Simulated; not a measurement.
# B_i (4-fold void) in MgB2C2 (Pnnm): charge-transition levels and formation energies

Charge states of B_i (4-fold void) in MgB2C2 (Pnnm), set against the band edges. Model: a cell of 80 host atoms with 1 B put in.

Main program and level: unnamed code; place-levels on LDA runs: charge-transition levels and formation energies with image-charge correction and potential alignment at the atomic sites.

This is a report of a sequence of runs, with most program output left out.

## 1. Starting point

The cell holds 81 atoms: 16 Mg, 33 B and 32 C. Cell: a = 8.421 Å, b = 8.421 Å, c = 10.981 Å, α = 90.0°, β = 90.0°, γ = 66.0°. It derives from MgB2C2 (space group Pnnm). Nearest the centre at fractional (0.250, 0.750, 0.647): B81 at 0.00 Å, B69 at 2.04 Å, B71 at 2.04 Å, C54 at 2.04 Å, C56 at 2.04 Å, B49 at 2.35 Å, B51 at 2.35 Å, C77 at 2.48 Å.

Screening for the image-charge correction: ε∞ = (10.44, 6.47, 9.40), ε0 = (15.65, 10.18, 13.20), computed on the host (DFPT, LDA).

The cell's shortest repeat is 8.4 Å.

## 2. The runs of each charge state

A transition level is the Fermi level at which two charge states cost the same, so each charge needs its own total energy, at its own relaxed structure.

Random displacements of about 0.08 Å break the site symmetry at the start, so that the relaxation can reach a distorted minimum if there is one. Forces are taken at one point at (¼, ¼, ¼). The cell holds 1 electron fewer than the neutral one, with a uniform background that keeps it neutral on the whole.

One state's input; the others differ in charge, spin, start and seed, and in occupations where the table says so.

qp1.relax/input.yaml

```yaml
crystal:
  lattice:
    - [4.58395364, 7.06414118, 0.0]
    - [-4.58395364, 7.06414118, 0.0]
    - [0.0, 0.0, 2.74535537]
  atoms:
    - { symbol: Mg, position: [0.0, 0.5, 0.5] }
    - { symbol: Mg, position: [0.5, 0.0, 0.5] }
    - { symbol: Mg, position: [0.0, 0.0, 0.0] }
    - { symbol: Mg, position: [0.5, 0.5, 0.0] }
    - { symbol: B, position: [0.30708737, 0.42206067, 0.5] }
    - { symbol: B, position: [0.80708737, 0.92206067, 0.5] }
    - { symbol: B, position: [0.19291263, 0.07793933, 0.5] }
    - { symbol: B, position: [0.69291263, 0.57793933, 0.5] }
    - { symbol: B, position: [0.42206067, 0.80708737, 0.0] }
    - { symbol: B, position: [0.92206067, 0.30708737, 0.0] }
    - { symbol: B, position: [0.07793933, 0.69291263, 0.0] }
    - { symbol: B, position: [0.57793933, 0.19291263, 0.0] }
    - { symbol: C, position: [0.00200226, 0.21848368, 0.5] }
    - { symbol: C, position: [0.50200226, 0.71848368, 0.5] }
    - { symbol: C, position: [0.49799774, 0.28151632, 0.5] }
    - { symbol: C, position: [0.99799774, 0.78151632, 0.5] }
    - { symbol: C, position: [0.21848368, 0.50200226, 0.0] }
    - { symbol: C, position: [0.71848368, 0.00200226, 0.0] }
    - { symbol: C, position: [0.28151632, 0.99799774, 0.0] }
    - { symbol: C, position: [0.78151632, 0.49799774, 0.0] }
  supercell: [1, 1, 4]
  defects: [{ interstitial: { symbol: B, position: [0.25, 0.75, 0.647256] } }]
total_charge: 1
basis:
  ecutwfc: 420
  xc_grid: 2
hamiltonian:
  xc: lda
kpoints:
  mp_grid: { grid: [1, 1, 1], shift: [0.25, 0.25, 0.25] }
scf:
  occupations: { method: fixed }
  max_iter: 80
output:
  forces: true
  charged_corrections: { epsilon: [10.44, 6.47, 9.4], static_epsilon: [15.65, 10.18, 13.2] }
relax:
  f_tol: 0.02
  max_steps: 80
  random_displacement: { amplitude: 0.08, seed: 6106 }
checkpoint:
  write: "../qp1.relax.run"
  compress: false
  write_wavefunctions: true
  write_every: 100000
```

Started as:

```
$ dft run input.yaml --threads 4 --pin off --max-ram 6594MiB --backend cpu --events-out ev --progress --plain --runs-dir out
```

The run of this state that the levels use, under LDA:

qp1.point/input.yaml

```yaml
crystal:
  checkpoint: "../qp1.relax.run"
  host: checkpoint
total_charge: 1
basis:
  ecutwfc: 420
  xc_grid: 2
hamiltonian:
  xc: lda
kpoints:
  mp_grid: { grid: [1, 1, 1], shift: [0.25, 0.25, 0.25] }
scf:
  occupations: { method: fixed }
  max_iter: 80
output:
  forces: true
  eigenvalues: true
  charged_corrections:
    epsilon: [10.44, 6.47, 9.4]
    static_epsilon: [15.65, 10.18, 13.2]
    defect_position: [0.25, 0.75, 0.647256]
  eigenstates: { localisation: true }
  populations: true
  band_densities: [{ bands: [v1, v1] }, { bands: [c1, c1] }]
  write_density: true
  write_potential: true
  volumetric_format: npy
  elf: true
checkpoint:
  write: "../qp1.point.run"
  compress: false
  write_wavefunctions: false
  write_every: 100000
```

Relaxations under LDA at one point at (¼, ¼, ¼); times on 4 threads of Arm Neoverse V1, shared host:

```csv
charge,moment (μB),occupations,outcome,steps,largest displacement against the far atoms (Å),time
0,1,fixed,converged,20,0.96,5.3 min
+1,0,fixed,converged,20,0.91,2.6 min
+2,1,fixed,converged,15,0.46,4.7 min
+3,0,fixed,converged,14,0.89,2.2 min
```

Single points under LDA at one point at (¼, ¼, ¼); times on 4 threads of Arm Neoverse V1, shared host:

```csv
charge,moment (μB),occupations,outcome,time
0,1,fixed,converged,44 s
+1,0,fixed,converged,18 s
+2,1,fixed,converged,43 s
+3,0,fixed,converged,18 s
```

Distances (Å) from B81 to the nearest atoms after relaxation with LDA:

```csv
charge,moment (μB),1.,2.,3.,4.,5.,6.
0,1,C 1.65,C 1.70,B 1.71,B 1.76,B 2.25,Mg 2.27
+1,0,C 1.63,C 1.64,B 1.72,B 1.77,B 2.26,Mg 2.31
+2,1,C 1.63,C 1.64,B 1.82,B 1.84,B 2.39,B 2.41
+3,0,C 1.68,C 1.83,B 1.84,C 1.85,C 1.94,B 2.00
```

## 3. Placing the levels, LDA

A charged cell interacts with its images and the background, and its potential has another zero than the host's. place-levels removes the first by a point-charge model, screened by the static dielectric constant since the ions have relaxed around the charge, and the second by comparing potentials at atoms far from the defect.

The host is a run of the defect-free crystal in the same cutoffs, grids and k-points, so that basis and sampling errors cancel in part in the differences. Chemical potentials are energies per atom of B (alpha-rhombohedral (B12)), run with the same functional and cutoff.

levels.point.yaml

```yaml
host:
  run: host.point.run
states: [q0_M1.point.run, qp1.point.run, qp2_M1.point.run, qp3.point.run]
geometry_from:
  q0_M1.point.run: q0_M1.relax.run
  qp1.point.run: qp1.relax.run
  qp2_M1.point.run: qp2_M1.relax.run
  qp3.point.run: qp3.relax.run
  host.point.run: host.relax.run
chemical_potentials:
  B:
    energy: -149.773834
    dataset: "<sha256 of the dataset>"
```

Started as:

```
$ dft place-levels levels.point.yaml -- --threads 4 --pin off --max-ram 6594MiB
```

Wall time 62 s (4 threads of Arm Neoverse V1, shared host).

Under LDA the gap is 1.18 eV, (+3/+2) -0.03 (outside the gap) (with band filling), (+2/+1) -0.37 (outside the gap) (with band filling), (+1/0) 0.65 eV.

Levels between the charges placed, in eV above the valence top:

```csv
,gap (eV),(+3/+2),(+2/+1),(+1/0)
LDA,1.18,-0.03,-0.37,0.65
```

Corrections by state:

```csv
charge,moment (μB),image terms and alignment (eV),band filling (eV),ε used,"over the lowest of its charge, as the program ranks them, band filling apart (eV)"
+3,0.0,1.659,-,"principal values (10.18, 13.20, 15.65)",0.000
+2,1.0,0.863,-0.109,"principal values (10.18, 13.20, 15.65)",0.000
+1,0.0,0.318,-,"principal values (10.18, 13.20, 15.65)",0.000
0,1.0,0.000,-,-,0.000
```

From the program's caveats on the states, each cut to its opening words:

- charge +3, +2 (1 μB), +1: how wide its charge is, is not read beside other atoms or cores, and a band state would take no correction
- charge +3: the far atoms show a dipole or second moment of the defect's charge, for which the correction takes or leaves out 0.151 eV: further moments aren't read, and [...]
- charge +3: its displacements don't fall off away from the defect: farther atoms stand 0.062 Å off the host's places
- charge +2 (1 μB): a band-filling correction moves a carrier to the host's band edge, which changes its energy by -0.109 eV
- charge +2 (1 μB): its alignment with the host at atomic sites is doubtful: the mean over the far sites moves by -0.0764 eV from their farther parts to their nearer, more than [...]
- charge +2 (1 μB): the far atoms show a dipole or second moment of the defect's charge, for which the correction takes or leaves out 0.074 eV: further moments aren't read, and [...]
- charge +2 (1 μB): its displacements don't fall off away from the defect: farther atoms stand 0.077 Å off the host's places
- charge +1: its alignment with the host at atomic sites is doubtful: the mean over the far sites moves by -0.0640 eV from their farther parts to their nearer, more than [...]
- charge 0 (1 μB): its alignment with the host at atomic sites is doubtful: the mean over the far sites moves by -0.0652 eV from their farther parts to their nearer, more than [...]

Chemical potentials of the elements' reference phases, run alike. Formation energies (elemental references), with the Fermi level at the valence top and at the conduction bottom (gap 1.18 eV):

```csv
charge,at valence top (eV),at conduction bottom (eV),correction included (eV)
+3,3.23,6.78,1.66
+2,3.20,5.57,0.75
+1,2.83,4.01,0.32
0,3.48,3.48,0.00
```

(Fermi level (eV), lowest formation energy (eV)): (0.00, 2.83), (0.11, 2.94), (0.22, 3.04), (0.32, 3.15), (0.43, 3.26), (0.54, 3.37), (0.65, 3.48), (0.75, 3.48), (0.86, 3.48), (0.97, 3.48), (1.08, 3.48), (1.18, 3.48)

## 4. place-levels, PBEsol

PBEsol on the same structure is run to see how far the result rests on the functional, though not on the errors that semilocal functionals share.

qp1.pbesol/input.yaml, as its differences from qp1.point/input.yaml of step 2:

```diff
@@ -8,3 +8,3 @@
 hamiltonian:
-  xc: lda
+  xc: pbesol
 kpoints:
@@ -12,3 +12,3 @@
 scf:
-  occupations: { method: fixed }
+  occupations: { method: fermi_dirac, width: 0.01 }
   max_iter: 80
@@ -27,5 +27,5 @@
   volumetric_format: npy
-  elf: true
 checkpoint:
-  write: "../qp1.point.run"
+  read: "../qp1.relax.run"
+  write: "../qp1.pbesol.run"
   compress: false
```

The job ended after 17 s (4 threads; peak memory 1.3 GiB; 63 s of CPU time).

levels.pbesol.yaml

```yaml
host:
  run: host.pbesol.run
states: [q0_M1.pbesol.run, qp1.pbesol.run, qp2_M1.pbesol.run, qp3.pbesol.run]
geometry_from:
  q0_M1.pbesol.run: q0_M1.relax.run
  qp1.pbesol.run: qp1.relax.run
  qp2_M1.pbesol.run: qp2_M1.relax.run
  qp3.pbesol.run: qp3.relax.run
  host.pbesol.run: host.relax.run
chemical_potentials:
  B:
    energy: -152.668189
    dataset: "<sha256 of the dataset>"
```

Started as:

```
$ dft place-levels levels.pbesol.yaml -- --threads 4 --pin off --max-ram 6594MiB
```

The job ended after 61 s (4 threads).

Under PBEsol the gap is 1.18 eV, (+3/+2) -0.12 (outside the gap) (with band filling), (+2/+1) -0.27 (outside the gap) (with band filling), (+1/0) 0.67 eV; the stage before (LDA) gave a gap of 1.18 eV and levels within 0.10 eV of these.

## 5. Placing the levels, r2SCAN

r2SCAN on the same structure is run to see how far the result rests on the functional, though not on the errors that semilocal functionals share.

qp1.r2scan/input.yaml, as its differences from qp1.pbesol/input.yaml of step 4:

```diff
@@ -5,6 +5,6 @@
 basis:
-  ecutwfc: 420
+  ecutwfc: 500
   xc_grid: 2
 hamiltonian:
-  xc: pbesol
+  xc: r2scan
 kpoints:
@@ -28,4 +28,3 @@
 checkpoint:
-  read: "../qp1.relax.run"
-  write: "../qp1.pbesol.run"
+  write: "../qp1.r2scan.run"
   compress: false
```

It took 31 s on 4 threads; peak memory 1.7 GiB; 2 min of CPU time.

levels.r2scan.yaml

```yaml
host:
  run: host.r2scan.run
states: [q0_M1.r2scan.run, qp1.r2scan.run, qp2_M1.r2scan.run, qp3.r2scan.run]
geometry_from:
  q0_M1.r2scan.run: q0_M1.relax.run
  qp1.r2scan.run: qp1.relax.run
  qp2_M1.r2scan.run: qp2_M1.relax.run
  qp3.r2scan.run: qp3.relax.run
  host.r2scan.run: host.relax.run
chemical_potentials:
  B:
    energy: -156.553983
    dataset: "<sha256 of the dataset>"
```

Started as:

```
$ dft place-levels levels.r2scan.yaml -- --threads 4 --pin off --max-ram 6594MiB
```

It took 2.3 min on 4 threads.

Under r2SCAN the gap is 1.50 eV, (+3/+2) 0.06, (+2/+1) -0.30 (outside the gap), (+1/0) 0.82 eV; the stage before (PBEsol) gave a gap of 1.18 eV and levels within 0.18 eV of these.

## 6. A changed set-up

A choice is tested by changing it alone.

levels.try0.yaml is levels.point.yaml with these lines changed:

```diff
+epsilon: 500.0
+static_epsilon: 500.0
```

Started as:

```
$ dft place-levels levels.try0.yaml -- --threads 4 --pin off --max-ram 6594MiB
```

The job ended after 0.72 s (4 threads of Arm Neoverse V1, shared host).

The change: a very large dielectric constant, which removes the point-charge term and changes the alignment.

Levels in eV above the valence top; the changed ones are not the defect's:

```csv
,gap (eV),(+3/+2),(+2/+1),(+1/0)
changed,1.18,0.63,-0.14,0.76
as set up,1.18,-0.03,-0.37,0.65
```

The largest shift is 0.66 eV, band-filling terms included.

## 7. The ladder

Levels between neighbouring charges, in eV above each run's own valence top:

```csv
,gap (eV),(+3/+2),(+2/+1),(+1/0),CPU time a state at this stage (restarts are quicker than cold starts)
"LDA, (¼, ¼, ¼)",1.18,-0.03,-0.37,0.65,2 min
"PBEsol on LDA structures, (¼, ¼, ¼)",1.18,-0.12,-0.27,0.67,1.9 min
"r2SCAN on LDA structures, (¼, ¼, ¼)",1.50,0.06,-0.30,0.82,4.1 min
```

## 8. Results

```yaml
gap_of_the_host: 1.18 eV (LDA)
level_plus_3_plus_2: 0.03 eV below the valence top, not a change between lowest states (0.08 eV above the valence top without the band-filling term)
level_plus_2_plus_1: 0.37 eV below the valence top, not a change between lowest states (-0.48 eV above the valence top without the band-filling term)
level_plus_1_over_0: 0.65 eV above the valence top
lowest_of_the_charges_placed_just_above_the_valence_top_0p02_ev: +1
lowest_of_the_charges_placed_just_below_the_conduction_bottom_0p02_ev: 0
lowest_formation_energy_at_mid_gap_of_the_charges_run_elemental_references: 3.42 eV
```

In words: Of the charges placed (0, +1, +2 and +3), the lowest changes at 0.65 eV (+1/0) above the valence top, in a gap of 1.18 eV. Charges below 0 were not placed, so these runs say nothing of levels that involve them. States placed: +3 at 0 μB; +2 at 1 μB; +1 at 0 μB; 0 at 1 μB. Other spin states or structures, where not listed, weren't placed. The program finds carriers beyond a band edge of the host and adds a band-filling term at charge +2 (-0.11 eV); steps to such a charge show no bound level, and a defect level inside a band would be read the same way. Corrections reach 1.7 eV, so the cell is small for these charges and their levels are rough. At charge 0, +1 and +3 the atom put in ends up to 0.9 Å from its starting place, so the name tells the start alone and the levels can join different sites. Charge +1 ran without spin polarisation alone, with filled and empty levels under 1 eV apart; a triplet, if lower, would move its levels. The program doubts the alignment of potentials for at least one state, a sign that the cell is small. What this leaves open: one k-point off the zone centre stands for the whole zone; the images are only 8.4 Å apart; LDA makes the gap too small and tends to spread out bound carriers.

[Logs are printed without paths, hosts, clocks, repeated set-up lines and the standing remarks that a program may print on its own settings, such as how far it seeks lower states.]

[Hosts, paths, dates, database ids (printed as entryN), source tags and the programs' standing remarks are cut or masked in the printed files.]

[Where a table of states has a column of steps, it counts the stored structures, which are thinned; the runs took as many ionic steps or more.]

[A defect's name tells the site on which it was built; relaxed atoms can leave that site.]

[For some hosts the program warned that the k-mesh of the response run may be too coarse for force constants and the static dielectric constant; such warnings are not shown here.]
